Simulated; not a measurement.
# Bands, cutoff and cost in G0W0 for InSe (P6_3/mmc), part 2 of 2

How do accuracy and time trade against each other in G0W0 on InSe (P6_3/mmc)?

G0W0 on PBE, plane waves, PAW; PAW set soft_1. Known limits of the many-body steps: not at the basis limit; no spin-orbit coupling; coarse k mesh.

So far. Step 4 (984 empty bands, screening to 150 eV): Against the run with 6×6×2 mesh, 457 empty bands, screening to 90 eV, PAW set soft_1 files, the gap moves by +0.18 eV. Step 5 (Changing the k mesh: 6×6×1 mesh, 457 empty bands …): Against the run with 6×6×2 mesh, 457 empty bands, screening to 90 eV, PAW set soft_1 files, the gap moves by −0.10 eV.

The database entry behind the starting cell differs from later determinations by our own check (c about 1.7 % long), so it need not match the best structure at ambient conditions.

## 6. Changing the frequency model: 6×6×2 mesh, 457 empty bands, screening to 90 eV, plasmon pole, PAW set soft_1 files

A plasmon pole stands in for the full frequency dependence of the screening; this run shows what that costs in accuracy.

Contents of input.yaml:

```yaml
crystal:
  lattice:
    - [4.0275, 0.0, 0.0]
    - [-2.01375, 3.487917, 0.0]
    - [0.0, 0.0, 16.795]
  atoms:
    - { symbol: In, position: [0.3333333333, 0.6666666667, 0.1668643278] }
    - { symbol: In, position: [0.6666666667, 0.3333333333, 0.6668643278] }
    - { symbol: In, position: [0.3333333333, 0.6666666667, 0.3331356722] }
    - { symbol: In, position: [0.6666666667, 0.3333333333, 0.8331356722] }
    - { symbol: Se, position: [0.3333333333, 0.6666666667, 0.590195682] }
    - { symbol: Se, position: [0.6666666667, 0.3333333333, 0.090195682] }
    - { symbol: Se, position: [0.3333333333, 0.6666666667, 0.909804318] }
    - { symbol: Se, position: [0.6666666667, 0.3333333333, 0.409804318] }
kpoints:
  mp_grid: { grid: [6, 6, 2] }
hamiltonian:
  xc: pbe
  pseudopotentials: { kind: paw, paw: { folder: soft_1 } }
scf:
  occupations: { method: fixed }
gw:
  n_empty_bands: 457
  ecut_chi: 90
  qp_bands: [v2, c2]
  qp_kpoints: band_edges
  screening: { model: godby_needs }
```

Command:

```bash
> dft run input.yaml --threads 24 --pin off --max-ram 82944MiB --backend cuda --events-out ev --progress --plain --runs-dir out --devices 1 --max-vram 78GiB
```

Numbers of over 12 decimals in the logs are rounded to 6 here.

Output:

```text
GPUs: using 1 of 1 available (devices: 1).
[...]
Crystal: 8 atoms, lattice volume = 235.929 Å³
Basis set: ecut = 420 eV, 4653 PW (Γ)
Bands: 70, of which v1, the nominal top of the filled ones, is band 58 counted from 1 (57 counted from 0)
Symmetry: 24 space group operations
[...]
k-points: 14 of 72
[...]
1    60      8.2555   -11.2702    -2.8852   -14.4027  0.7974     8.5030     8.5027  root
[...]
13    57      5.4887   -15.8698     1.5832   -13.6981  0.7854     4.8978     4.9002  root
    13    58      5.4887   -15.8698     1.5832   -13.6981  0.7854     4.8978     4.9002  root
    13    59      8.7808    -6.8502    -3.4076   -10.2311  0.8069     8.7541     8.7541  root
    13    60      8.7808    -6.8502    -3.4076   -10.2311  0.8069     8.7541     8.7541  root
[key lines of the parts left out:]
SCF converged after 10 iterations
Free energy (F): -44272.079289 eV
Fermi energy:    7.016950 eV
```

Elapsed: 14 s, on 1 × NVIDIA GB200 (shared by 2 runs) with 24 threads of Arm Neoverse V2, shared host; peak memory 2.9 GiB.

Numbers from this step:

- bands summed: 515
- plasmon-pole fit frequency: 26.04 eV
- RPA ε∞ on this mesh (eigenvalues): 8.207, 8.207, 28.92
- plane waves in the screening matrix: 451
- G0W0 gap on the mesh: 1.128 eV
- k of the valence top: 0, 0, 0
- k of the conduction bottom: 0, 0, 0
- starting gap on the mesh: 0.3927 eV
- least direct G0W0 gap on the computed points: 1.128 eV

Against the run with 6×6×2 mesh, 457 empty bands, screening to 90 eV, PAW set soft_1 files, the gap moves by +0.15 eV.

## 7. Changing the files: 6×6×2 mesh, 457 empty bands, screening to 90 eV, hard PAW files

Other atomic data (hard PAW) test the pseudisation: the cutoff goes from 420 to 710 eV and the valence electrons from 116 to 148, which opens shells that were frozen.

This step: G0W0 on PBE, plane waves, PAW.

Changes to input.yaml since step 6:

```diff
@@ -18,3 +18,3 @@
   xc: pbe
-  pseudopotentials: { kind: paw, paw: { folder: soft_1 } }
+  pseudopotentials: { kind: paw, source: dft }
 scf:
@@ -26,2 +26,2 @@
   qp_kpoints: band_edges
-  screening: { model: godby_needs }
+  screening: { model: contour_deformation }
```

Output:

```text
GPUs: using 1 of 1 available (devices: 1).
[...]
Crystal: 8 atoms, lattice volume = 235.929 Å³
Basis set: ecut = 710 eV, 10159 PW (Γ)
Bands: 89, of which v1, the nominal top of the filled ones, is band 74 counted from 1 (73 counted from 0)
Symmetry: 24 space group operations
[...]
k-points: 14 of 72
[...]
12    76     10.4462    -7.3887    -3.4424   -10.8874  0.7372    10.5028    10.5026  root
    13    73      6.8184   -15.8688     1.4784   -13.6981  0.7147     6.2937     6.1260  root ?
    13    74      6.8184   -15.8688     1.4784   -13.6981  0.7147     6.2937     6.1260  root ?
    13    75     10.1106    -6.8493    -3.3640   -10.2323  0.7441    10.1296    10.1296  root
    13    76     10.1106    -6.8493    -3.3640   -10.2323  0.7441    10.1296    10.1296  root
[key lines of the parts left out:]
SCF converged after 10 iterations
Free energy (F): -57749.462489 eV
Fermi energy:    8.345937 eV
```

Run time: 53 s. Hardware: 1 × NVIDIA GB200 (shared by 2 runs) with 24 threads; peak memory 3.6 GiB.

Numbers from this step:

```yaml
bands_summed: 531
rpa_eps_infinity_on_this_mesh_eigenvalues: 8.208, 8.208, 28.43
plane_waves_in_the_screening_matrix: 451
g0w0_gap_on_the_mesh: 0.9827 eV
k_of_the_valence_top: 0, 0, 0
k_of_the_conduction_bottom: 0, 0, 0
starting_gap_on_the_mesh: 0.3956 eV
least_direct_g0w0_gap_on_the_computed_points: 0.9827 eV
```

Against the run with 6×6×2 mesh, 457 empty bands, screening to 90 eV, PAW set soft_1 files, the gap moves by +0.002 eV.

## 8. Convergence and cost

Times are wall times on 1 × NVIDIA GB200 (shared by 2 runs) with 24 threads of Arm Neoverse V2, shared host, good to a factor of about two.

```tsv
mesh	files	frequency	bands summed	cutoff (eV)	start (eV)	G0W0 (eV)	time	host memory (GiB)
6×6×2	PAW set soft_1	contour deformation	219	45	0.393	1.151	11 s	1.5
6×6×2	PAW set soft_1	contour deformation	515	90	0.393	0.980	17 s	2.5
6×6×2	PAW set soft_1	contour deformation	1042	150	0.393	1.157	59 s	4.7
6×6×1	PAW set soft_1	contour deformation	515	90	0.391	0.885	6.9 s	1.8
6×6×2	PAW set soft_1	plasmon pole	515	90	0.393	1.128	14 s	2.9
6×6×2	hard PAW	contour deformation	531	90	0.396	0.983	53 s	3.6
```

How the two edges are built up, in eV (the quasiparticle level is the starting level plus Σx plus Σc less Vxc):

```tsv
run	edge	start	Σx	Σc	Vxc	Z	QP
219 bands	valence top	7.02	-16.24	1.50	-14.70	0.73	6.98
219 bands	conduction bottom	7.41	-10.46	-2.58	-13.77	0.75	8.13
515 bands	valence top	7.02	-16.24	1.17	-14.70	0.72	6.66
515 bands	conduction bottom	7.41	-10.46	-3.08	-13.77	0.75	7.64
1042 bands	valence top	7.02	-16.24	0.80	-14.70	0.72	6.29
1042 bands	conduction bottom	7.41	-10.46	-3.27	-13.77	0.75	7.44
```

## 9. Results

| Quantity | Value |
| --- | --- |
| 219 bands, 45 eV | 1.151 eV |
| 515 bands, 90 eV | 0.980 eV |
| 1042 bands, 150 eV | 1.157 eV |
| mesh and start | 6×6×2, PBE |

What this shows: From 219 to 1042 bands the gap moves by +0.01 eV while the time grows 5.3-fold. Σc changes by −0.69 eV at the valence top and −0.69 eV at the conduction bottom, so the levels themselves move more than the gap between them. The gap turns back along the series, so no limit is drawn from it. On the 6×6×1 mesh in place of 6×6×2 the gap differs by −0.10 eV, of which −0.002 eV is already in the start. The plasmon-pole model gives +0.15 eV against contour deformation, 25 % of the correction. Hard PAW files move the gap by +0.002 eV at equal bands and cutoff, +0.003 eV of it in the start. The 6×6×2 mesh is coarse for this cell (its supercell is 24 Å along the shortest edge). The RPA ε∞ on it, from the PBE start, is 8.19 and 28.90; such meshes misread the long-range screening, most where the gap is narrow. The many-body steps are scalar-relativistic: spin-orbit coupling is not in them. The program marks a band-edge row as in doubt, so the gap is less sure than its digits.

[Paths, hosts, dates, memory and timing lines, banners, echoed tables and standing remarks are left out of the program output.]

[Logs are printed without paths, hosts, clocks, repeated set-up lines and the standing remarks that a program may print on its own settings, such as how far it seeks lower states.]

[Runs of the session that timed out or met a known fault of the program may be left out.]

[Cells called generated may have been cut or substituted from an entry of the Crystallography Open Database or the Materials Project.]

[Hosts, paths, dates, database ids (printed as entryN), source tags and the programs' standing remarks are cut or masked in the printed files.]
